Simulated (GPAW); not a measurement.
**Energy-loss spectra of LiF (Griceite) at finite momentum**

Wanted: the plasmon energy of LiF (Griceite) and how it moves with q.

Main program and level: GPAW 26.7.0; DFT, PBE, plane-wave PAW (GPAW data sets), scalar-relativistic, RPA, finite momentum transfer.

### 1. Set-up

The structure is cubic, space group Fm-3m (No. 225). The conventional cell has a = 4.028 Å, b = 4.028 Å, c = 4.028 Å, α = 90.00°, β = 90.00°, γ = 90.00°. Nearest to F lie 6 Li at 2.01 Å. Li has 6 F at 2.01 Å nearest. Farther neighbours and most contacts between anions are not listed.

Coordinates:

```
F Li
1.0
     0.00000    2.01400    2.01400
     2.01400    0.00000    2.01400
     2.01400    2.01400    0.00000
F Li
1 1
Direct
  0.50000 0.50000 0.50000
  0.00000 0.00000 0.00000
```

### 2. Ground state

The self-consistent density comes first; it also tells whether there is a gap, which decides the occupations and the need for a Drude term.

This step: DFT, PBE, plane-wave PAW (GPAW data sets), scalar-relativistic, ground state (GPAW 26.7.0).

gs.py reads:

```python
from ase import Atoms
from ase.dft.bandgap import bandgap
from gpaw import GPAW, PW, FermiDirac

atoms = Atoms(['F', 'Li'],
              cell=[[0.000000000000, 2.014000000000, 2.014000000000],
                    [2.014000000000, 0.000000000000, 2.014000000000],
                    [2.014000000000, 2.014000000000, 0.000000000000]],
              scaled_positions=[[0.500000000000, 0.500000000000, 0.500000000000],
                                [0.000000000000, 0.000000000000, 0.000000000000]],
              pbc=[True, True, True])
atoms.calc = GPAW(mode=PW(500), xc='PBE', kpts={'size': (10, 10, 10), 'gamma': True},
                  occupations=FermiDirac(0.05), maxiter=150, txt='gs.txt')
print('energy (eV)', atoms.get_potential_energy())
print('Fermi level (eV)', atoms.calc.get_fermi_level())
print('valence electrons', atoms.calc.get_number_of_electrons())
print('gap (eV)', bandgap(atoms.calc, output=None)[0])
print('direct gap (eV)', bandgap(atoms.calc, direct=True, output=None)[0])
atoms.calc.write('gs.gpw')
```

Launch:

```bash
> OMP_NUM_THREADS=1 python gs.py
```

Numbers of over 12 decimals in the logs are rounded to 6 here.

Log:

```text
__  _  _
 | _ |_)|_||  |
 |__||  | ||/\| - 26.7.0

Versions:
  Python: 3.12.14
  ASE:    3.29.0
  Numpy:  2.5.5
  Scipy:  1.18.1
  Libxc:  7.0.0

Input parameters:
  mode=PW(ecut=500.0),
  kpts=MonkhorstPack(size=(10, 10, 10), gamma=True),
  maxiter=150,
  occupations=Occupations(name='fermi-dirac', width=0.05, fixmagmom=False),
  xc=XC(name='PBE')

Diagonalizing LCAO Hamiltonian
Converting LCAO to pw mode

[...]
|          6 |        23.529 |     0.000 |
|          7 |        23.530 |     0.000 |

Gap: 9.061 eV
Transition (v -> c):
  (s=0, k=3, n=3, [0.20, 0.10, 0.10]) -> (s=0, k=0, n=4, [0.00, 0.00, 0.00])
Direct/indirect transitions are different
Direct gap: 9.063 eV
Transition at: (s=0, k=0, n=3, [0.00, 0.00, 0.00])

--- standard output ---
energy (eV) -9.421374
Fermi level (eV) 2.918536
valence electrons 8.0
gap (eV) 9.060626
direct gap (eV) 9.063349
[key lines of the parts left out:]
Converged in 8 steps
Free energy:      -9.421374
dipole moment: (-2.308561, -2.308561, -2.308561)  # |e|*Ang
```

Wall time 4.4 s (1 thread of Arm Neoverse V1, shared host); peak memory 0.12 GiB.

This step gave:

```
energy                 : -9.421 eV
Fermi energy           : 2.919 eV
gap on the k-mesh      : 9.061 eV
direct gap on the mesh : 9.063 eV
electrons              : 8
```

There is a gap, 9.06 eV on this mesh (points off the mesh can give less).

### 3. Bands for the response

The response needs many more empty bands than the density does.

This step: DFT, PBE, plane-wave PAW (GPAW data sets), scalar-relativistic, bands at fixed density (GPAW 26.7.0).

nscf.py reads:

```python
from ase.dft.bandgap import bandgap
from gpaw import GPAW, FermiDirac

calc = GPAW('gs.gpw').fixed_density(kpts={'size': (15, 15, 15), 'gamma': True}, nbands=22, convergence={'bands': 16},
                                    occupations=FermiDirac(0.001), txt='nscf.txt')
print('gap (eV)', bandgap(calc, output=None)[0])
print('direct gap (eV)', bandgap(calc, direct=True, output=None)[0])
print('top band over the Fermi level (eV)', min(calc.get_eigenvalues(kpt=k)[15] for k in range(len(calc.get_ibz_k_points()))) - calc.get_fermi_level())
calc.write('full.gpw', mode='all')
```

Launch:

```bash
> OMP_NUM_THREADS=1 python nscf.py
```

Log:

```text
Diagonalizing LCAO Hamiltonian
Converting LCAO to pw mode
convergence criteria:
- Maximum integral of absolute [eigenst]ate change: 4e-08 eV^2 / valence electron
maximum number of iterations: 150

SCF iterations
|iter     |      energy | eigst |  dens |
|iter:   1||             | +3.06 |       |
|iter:   2||             | +1.31 |       |
|iter:   3||             | -1.24 |       |
|iter:   4||             | -2.95 |       |
|iter:   5||             | -4.81 |       |
|iter:   6||             | -6.23 |       |
|iter:   7||             | -7.58c|       |
SCF steps: 7
  __  _  _
 | _ |_)|_||  |
 |__||  | ||/\| - 26.7.0

Versions:
  Python: 3.12.14
  ASE:    3.29.0
  Numpy:  2.5.5
  Scipy:  1.18.1
  Libxc:  7.0.0

Input parameters:
  mode=PW(ecut=500.0),
  convergence={'bands': 16},
  gpts=array([15, 15, 15]),
  kpts=MonkhorstPack(size=(15, 15, 15), gamma=True),
  maxiter=150,
  nbands=22,
  occupations=Occupations(name='fermi-dirac', width=0.001, fixmagmom=False),
  parallel={},
  xc=XC(name='PBE')

--- standard output ---
gap (eV) 9.061145
direct gap (eV) 9.063349
top band over the Fermi level (eV) 38.405033
```

It took 16 s on 1 thread; peak memory 0.15 GiB.

### 4. Loss at finite momentum

The inverse dielectric function at finite momentum is what electrons and inelastic X-rays measure.

This step: DFT, PBE, plane-wave PAW (GPAW data sets), scalar-relativistic, RPA, finite momentum transfer (GPAW 26.7.0).

eels.py reads:

```python
import numpy as np
from gpaw.response.df import DielectricFunction

df = DielectricFunction('full.gpw', frequencies={'type': 'nonlinear', 'domega0': 0.03, 'omega2': 8},
                        ecut=60,
                        eta=0.2,
                        nbands=16,
                        txt='df.txt')
for i, q_c in enumerate([[0.1333333333, 0.0000000000, 0.0000000000], [0.2666666667, 0.0000000000, 0.0000000000], [0.5333333333, 0.0000000000, 0.0000000000]]):
    df.get_eels_spectrum(xc='RPA', q_c=np.array(q_c), filename=f'eels_{i}.csv')
```

Launch:

```bash
> OMP_NUM_THREADS=1 python eels.py
```

Log:

```text
Using integrator: PointIntegrator
NonLinearFrequencyDescriptor(from 0.000 to 70.275 eV, 506 points)
Nonperiodic BCs:  [False False False]
Using integrator: PointIntegrator
NonLinearFrequencyDescriptor(from 0.000 to 70.275 eV, 506 points)
Nonperiodic BCs:  [False False False]

Calculating chi0 body with:
    Ground state adapter containing:
    Number of spins: 1
    Number of kpoints: 3375
    Number of irreducible kpoints: 120
    Number of completely occupied states: 4
    Number of partially occupied states: 4

    Linear response parametrization:
    q_c: [0.1333333333, 0.0, 0.0]
    Number of frequency points: 506
    Planewave cutoff: 60.0
    Number of bands: 16
    Number of planewaves: 15
    Broadening (eta): 0.2

Integrating chi0 body.

Symmetries of q_c:
    Direct symmetries (Uq -> q): 6
    Indirect symmetries (TUq -> q): 0
In total 6 allowed symmetries.

680 groups of equivalent kpoints. 79.851852% reduction.

Integral kind: spectral function
```

Wall time 14 s (1 thread); peak memory 0.17 GiB.

Read-outs, printed or worked out from the files:

```
centre of weight of the strongest loss peak in the window : 23.69 eV
```

The loss function −Im 1/ε(q,E) has structure finer than the step of the table below, so its rows give means over 1 eV, whole bins alone (the curve runs from 0 to 29.9 eV). Peaks (eV: height): q = 0.36 Å⁻¹ 23.6: 2.56; q = 0.72 Å⁻¹ 23.6: 2.29; q = 1.44 Å⁻¹ 23.4: 1.38.

The momentum lies along (-0.58, 0.58, 0.58). Loss function −Im 1/ε(q,E) against energy loss; means over each step:

```csv
energy loss (eV),q = 0.36 Å⁻¹,q = 0.72 Å⁻¹,q = 1.44 Å⁻¹
1,4.3e-4,3.7e-4,2.1e-4
2,8.9e-4,7.5e-4,4.4e-4
3,0.00139,0.00116,6.7e-4
4,0.00197,0.00164,9.4e-4
5,0.00270,0.00222,0.00124
6,0.00367,0.00296,0.00160
7,0.00513,0.00400,0.00206
8,0.00781,0.00566,0.00268
9,0.0196,0.00935,0.00361
10,0.0725,0.0329,0.00535
11,0.138,0.0913,0.0121
12,0.286,0.182,0.0511
13,0.402,0.316,0.101
14,0.418,0.376,0.153
15,0.271,0.275,0.196
16,0.184,0.231,0.209
17,0.275,0.290,0.211
18,0.327,0.283,0.236
19,0.236,0.241,0.219
20,0.295,0.268,0.214
21,0.396,0.403,0.316
22,0.410,0.453,0.378
23,1.40,1.25,0.813
24,2.01,1.77,1.06
25,1.02,0.801,0.471
26,0.742,0.553,0.296
27,0.604,0.484,0.242
28,0.538,0.451,0.242
29,0.473,0.413,0.240
```

### 5. Summary of results

```yaml
centre_of_weight_of_the_strongest_loss_peak_in_the_window: 23.7 eV
```

What this shows: At q = 0.36 Å⁻¹ the loss function has distinct maxima near 13.5 eV, 18.0 eV and 23.6 eV. Loss at finite momentum: the centre of weight of the main loss peak, taken over the points above half height, moves from 23.7 eV at q = 0.36 Å⁻¹ to 23.6 eV at 1.44 Å⁻¹. Heights and fine structure depend on the k-mesh and the broadening typed. The window ends at 30 eV, and stronger loss can lie above it. Excitons are missing, and the PBE gap sets the onset of loss too low as a rule.

[Machine, clock and banner lines and Python warnings are left out of the logs.]

[Logs are printed without paths, hosts, clocks, repeated set-up lines and the standing remarks that a program may print on its own settings, such as how far it seeks lower states.]

[Hosts, paths, dates, database ids (printed as entryN), source tags and the programs' standing remarks are cut or masked in the printed files.]
